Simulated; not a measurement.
# The substitutional impurity P_H in MgH2 (Pbcn) at charge −2, part 2 of 2

Wanted: the geometry of P_H at charge −2 in MgH2 (Pbcn), and the states that it brings. We take a cell of 96 host atoms with 1 H taken out and 1 P put in.

Plane-wave PAW DFT, PBEsol; relaxation and single points of a defect supercell at fixed charge in a uniform background.

So far: Starting point; Relaxation, PBEsol.

**3. Single point**

Level of this step: plane-wave PAW DFT, PBEsol; single point of a charged defect supercell on the structure relaxed with PBEsol.

Defect states can disperse in a cell of this size, so the energy is taken again at a 2×2×2 shifted mesh, on the relaxed structure. This run also reports how far each state near the gap is spread.

The sampling is now a 2×2×2 shifted mesh.

Input file qm2.point/input.yaml:

```yaml
crystal:
  checkpoint: "../qm2.relax.run"
  host: checkpoint
total_charge: -2
basis:
  ecutwfc: 420
  xc_grid: 2
hamiltonian:
  xc: pbesol
kpoints:
  mp_grid: { grid: [2, 2, 2], shift: [0.5, 0.5, 0.5] }
scf:
  occupations: { method: fermi_dirac, width: 0.01 }
  max_iter: 60
output:
  forces: true
  eigenvalues: true
  charged_corrections:
    epsilon: [4.23, 4.33, 4.34]
    static_epsilon: [11.82, 11.4, 11.83]
    defect_position: [0.635002, 0.446964, 0.53945]
  eigenstates: { localisation: true }
  populations: true
checkpoint:
  read: "../qm2.relax.run"
  write: "../qm2.point.run"
  compress: false
  write_wavefunctions: false
  write_every: 100000
```

Command:

```sh
dft run input.yaml --threads 4 --pin off --max-ram 7536MiB --backend cpu --events-out ev --progress --plain --runs-dir out
```

Numbers of over 12 decimals in the logs are rounded to 6 here.

Output:

```text
[...]
crystal.checkpoint: the structure is that of <dir>, a `relax` run, at its step 11: its result, under pbesol at a charge of -2 e; 96 atoms read, 0 with a starting moment; crystal.structure_sha256 for this input is
[...]
Crystal: 96 atoms, lattice volume = 945.341 Å³
Basis set: ecut = 420 eV, 18469 PW (Γ), exchange–correlation on 120×150×144 points (8 copies of the dense FFT grid, shifted against one another)
Bands: 291, of which v1, the nominal top of the filled ones, is band 195 counted from 1 (194 counted from 0)
Symmetry: 1 space group operations
[...]
k-points: 4 of 8 (time reversal used)
[...]
iter 1 solved again at ethr=1.36e-7 eV; its pass at ethr=3.10e-3 eV (dr2=5.32e-4 eV) is discarded
[...]
SCF iter   5: F=-62917.832004 eV  HF=-62917.832004 eV  |F-HF|=1.62e-9  |Δ(HF+E_count)|=   1.46e-8  Δρ=8.87e-7  dr2=1.12e-8  ethr=2.56e-11  ⟨swp⟩=18.5  Hψ=7222  notcnv=0
SCF 1 converged in 5 iterations: F = -62917.832004 eV  dr2 = 1.12e-8
[...]
SCF converged after 5 iterations
Free energy (F): -62917.832004 eV
[...]
Internal energy: -62917.832004 eV  (E = F + TS)
E sigma→0 (E₀):  -62917.832004 eV
Fermi energy:    5.071307 eV
[...]
--- Forces (eV/Å), atoms counted from 1 ---
  atom   1  Mg    -0.00211920    -0.01150243    -0.00281798
  atom   2  Mg    -0.00215115    -0.00520243     0.00685200
  [... 46 atoms left out ...]
  atom  49  Mg     0.00164670     0.00332125    -0.00032435
  [... 4 atoms left out ...]
  atom  54  H     -0.00448067    -0.00966438     0.00129777
  atom  55  H      0.00731045     0.00796193     0.00304237
  [... 6 atoms left out ...]
  atom  62  Mg     0.00142612     0.00293203     0.00746049
  [... 2 atoms left out ...]
  atom  65  H     -0.00323711    -0.00370337     0.00635006
  [... 2 atoms left out ...]
  atom  68  P     -0.00222956     0.02305619     0.00243109
  [... 1 atom left out ...]
  atom  70  H     -0.00122776    -0.00408646     0.00286348
  [... 10 atoms left out ...]
  atom  81  H      0.00560748    -0.00009056     0.00657146
  [... 5 atoms left out ...]
  atom  87  Mg     0.00622227     0.00398139     0.00286138
  [... 8 atoms left out ...]
  atom  96  H     -0.00062493    -0.00266497     0.00494039
  max |Σ_I F_I| component: 2.04e-5 eV/Å
[...]
F Makov-Payne    = n/a  (the rows are of the electrons' constant alone; dft place-levels tells what screens the charge)
[...]
--- Band table (eV) ---
[...]
[... further k-points left out ...]
--- Löwdin populations: 96 sites ---
  site symbol       q [e]
     0     Mg      8.5882
     1     Mg      8.5704
  [... 46 atoms left out ...]
    48     Mg      8.5865
  [... 4 atoms left out ...]
    53      H      1.6634
    54      H      1.6680
  [... 6 atoms left out ...]
    61     Mg      8.5793
  [... 2 atoms left out ...]
    64      H      1.6622
  [... 2 atoms left out ...]
    67      P      6.8583
  [... 1 atom left out ...]
    69      H      1.6660
  [... 10 atoms left out ...]
    80      H      1.6622
  [... 5 atoms left out ...]
    86     Mg      8.5863
  [... 8 atoms left out ...]
    95      H      1.6746
  spilling = 0.008334 (of n_electrons = 390.000000)
```

Run time: 83 s. Hardware: 4 threads of Arm Neoverse V1, shared host; peak memory 4.7 GiB.

In the SCF lines HF is the Harris–Foulkes energy and dr2 the Hartree energy of the density residual, in eV; the loop may stop once dr2 is under the threshold and the program's other checks hold. Hψ counts applications of the Hamiltonian.

Under PBEsol at a 2×2×2 shifted mesh the largest force component on this structure is 0.02 eV/Å.

From eigenstates.tsv, first k-point; energies on the run's zero. The participation number counts the atoms that a state is spread over, of 96; bands count from 0.

```csv
spin,band,energy (eV),occupation,participation,largest share on,share
both,189,2.193,2.00,39.9,H83,0.07
both,190,2.372,2.00,46.8,P68,0.07
both,191,2.418,2.00,34.7,H36,0.08
both,192,3.482,2.00,7.7,P68,0.33
both,193,3.593,2.00,7.9,P68,0.32
both,194,3.857,2.00,5.5,P68,0.41
both,195,6.316,0.00,72.2,H72,0.02
both,196,6.421,0.00,85.3,Mg1,0.02
both,197,6.589,0.00,87.0,H20,0.02
both,198,6.747,0.00,85.0,H23,0.02
both,199,6.835,0.00,85.4,Mg49,0.02
```

Under PBEsol at the first k-point of a 2×2×2 shifted mesh, the highest filled state is spread over 6 of 96 atoms, and the lowest empty one, 2.46 eV above it, is spread over 72 of 96 atoms.

Löwdin populations of the atoms near the centre, and their excess over far atoms of the same element, which can also hold differences between inequivalent host sites (the log counts sites from 0):

```csv
atom,distance from the centre (Å),electrons,excess
P68,1.08,6.858,-
Mg49,1.95,8.586,0.007
Mg87,2.09,8.586,0.007
Mg62,2.28,8.579,0.000
H81,2.56,1.662,-0.011
H65,2.58,1.662,-0.011
H70,2.73,1.666,-0.007
H55,2.77,1.668,-0.005
```

From the caveats of place-levels on the PBEsol run of this state at a 2×2×2 shifted mesh, each cut to its opening words:

- charge −2: it parts from the run at its places by a charge that spreads by about 2 Å along one vector (1.6 Å or more is wide), by its potential at epsilon [4.23, 4.33, [...]
- charge −2: its displacements don't fall off away from the defect: farther atoms stand 0.091 Å off the host's places

**4. Outcome**

- charge: −2
- total moment: none, the run has no spin polarisation
- energy gained in the first finished relaxation of this state as set up: 6.44 eV, from the randomly displaced start
- largest displacement from the ideal sites: 1.18 Å
- neighbours of P68: Mg 2.36, Mg 2.42, Mg 2.48, Mg 2.48, Mg 2.65, Mg 2.72, H 2.74 Å
- move of P68 off its site: 1.08 Å
- highest filled state at the first k-point: spread over 6 of 96 atoms
- lowest empty state at the first k-point: 2.46 eV above it, spread over 72 of 96 atoms

In words: At charge −2 the cell relaxes by 6.44 eV from its start (a figure that depends in part on that start) in its first finished relaxation; after the last one (PBEsol) atoms stand up to 1.18 Å from the ideal sites; at the first k-point the highest filled state is spread over 6 of 96 atoms and the lowest empty one lies 2.46 eV above it. place-levels (PBEsol) holds charge −2 at 0 μB, and puts (−1/−2) at 2.01 eV (no change of the lowest state) above the valence top, with a gap of 3.40 eV. The energy fell by 6.441 eV from the randomly displaced start; against the sites as typed, H33 ends farthest off, by 1.18 Å. P68 ends 1.08 Å from where it was put, so the defect's name tells the start alone. Against a neutral run at the same places, place-levels reads the difference in charge as wide (2.02 Å where it is widest against the cell, wide from 1.55 Å); the carrier so read can be that of either run. Limits: the images are only 9.0 Å apart; PBEsol makes the gap too small and tends to spread out bound carriers.

[Logs are printed without paths, hosts, clocks, repeated set-up lines and the standing remarks that a program may print on its own settings, such as how far it seeks lower states.]

[Hosts, paths, dates, database ids (printed as entryN), source tags and the programs' standing remarks are cut or masked in the printed files.]

[A defect's name tells the site on which it was built; relaxed atoms can leave that site.]

[For some hosts the program warned that the k-mesh of the response run may be too coarse for force constants and the static dielectric constant; such warnings are not shown here.]
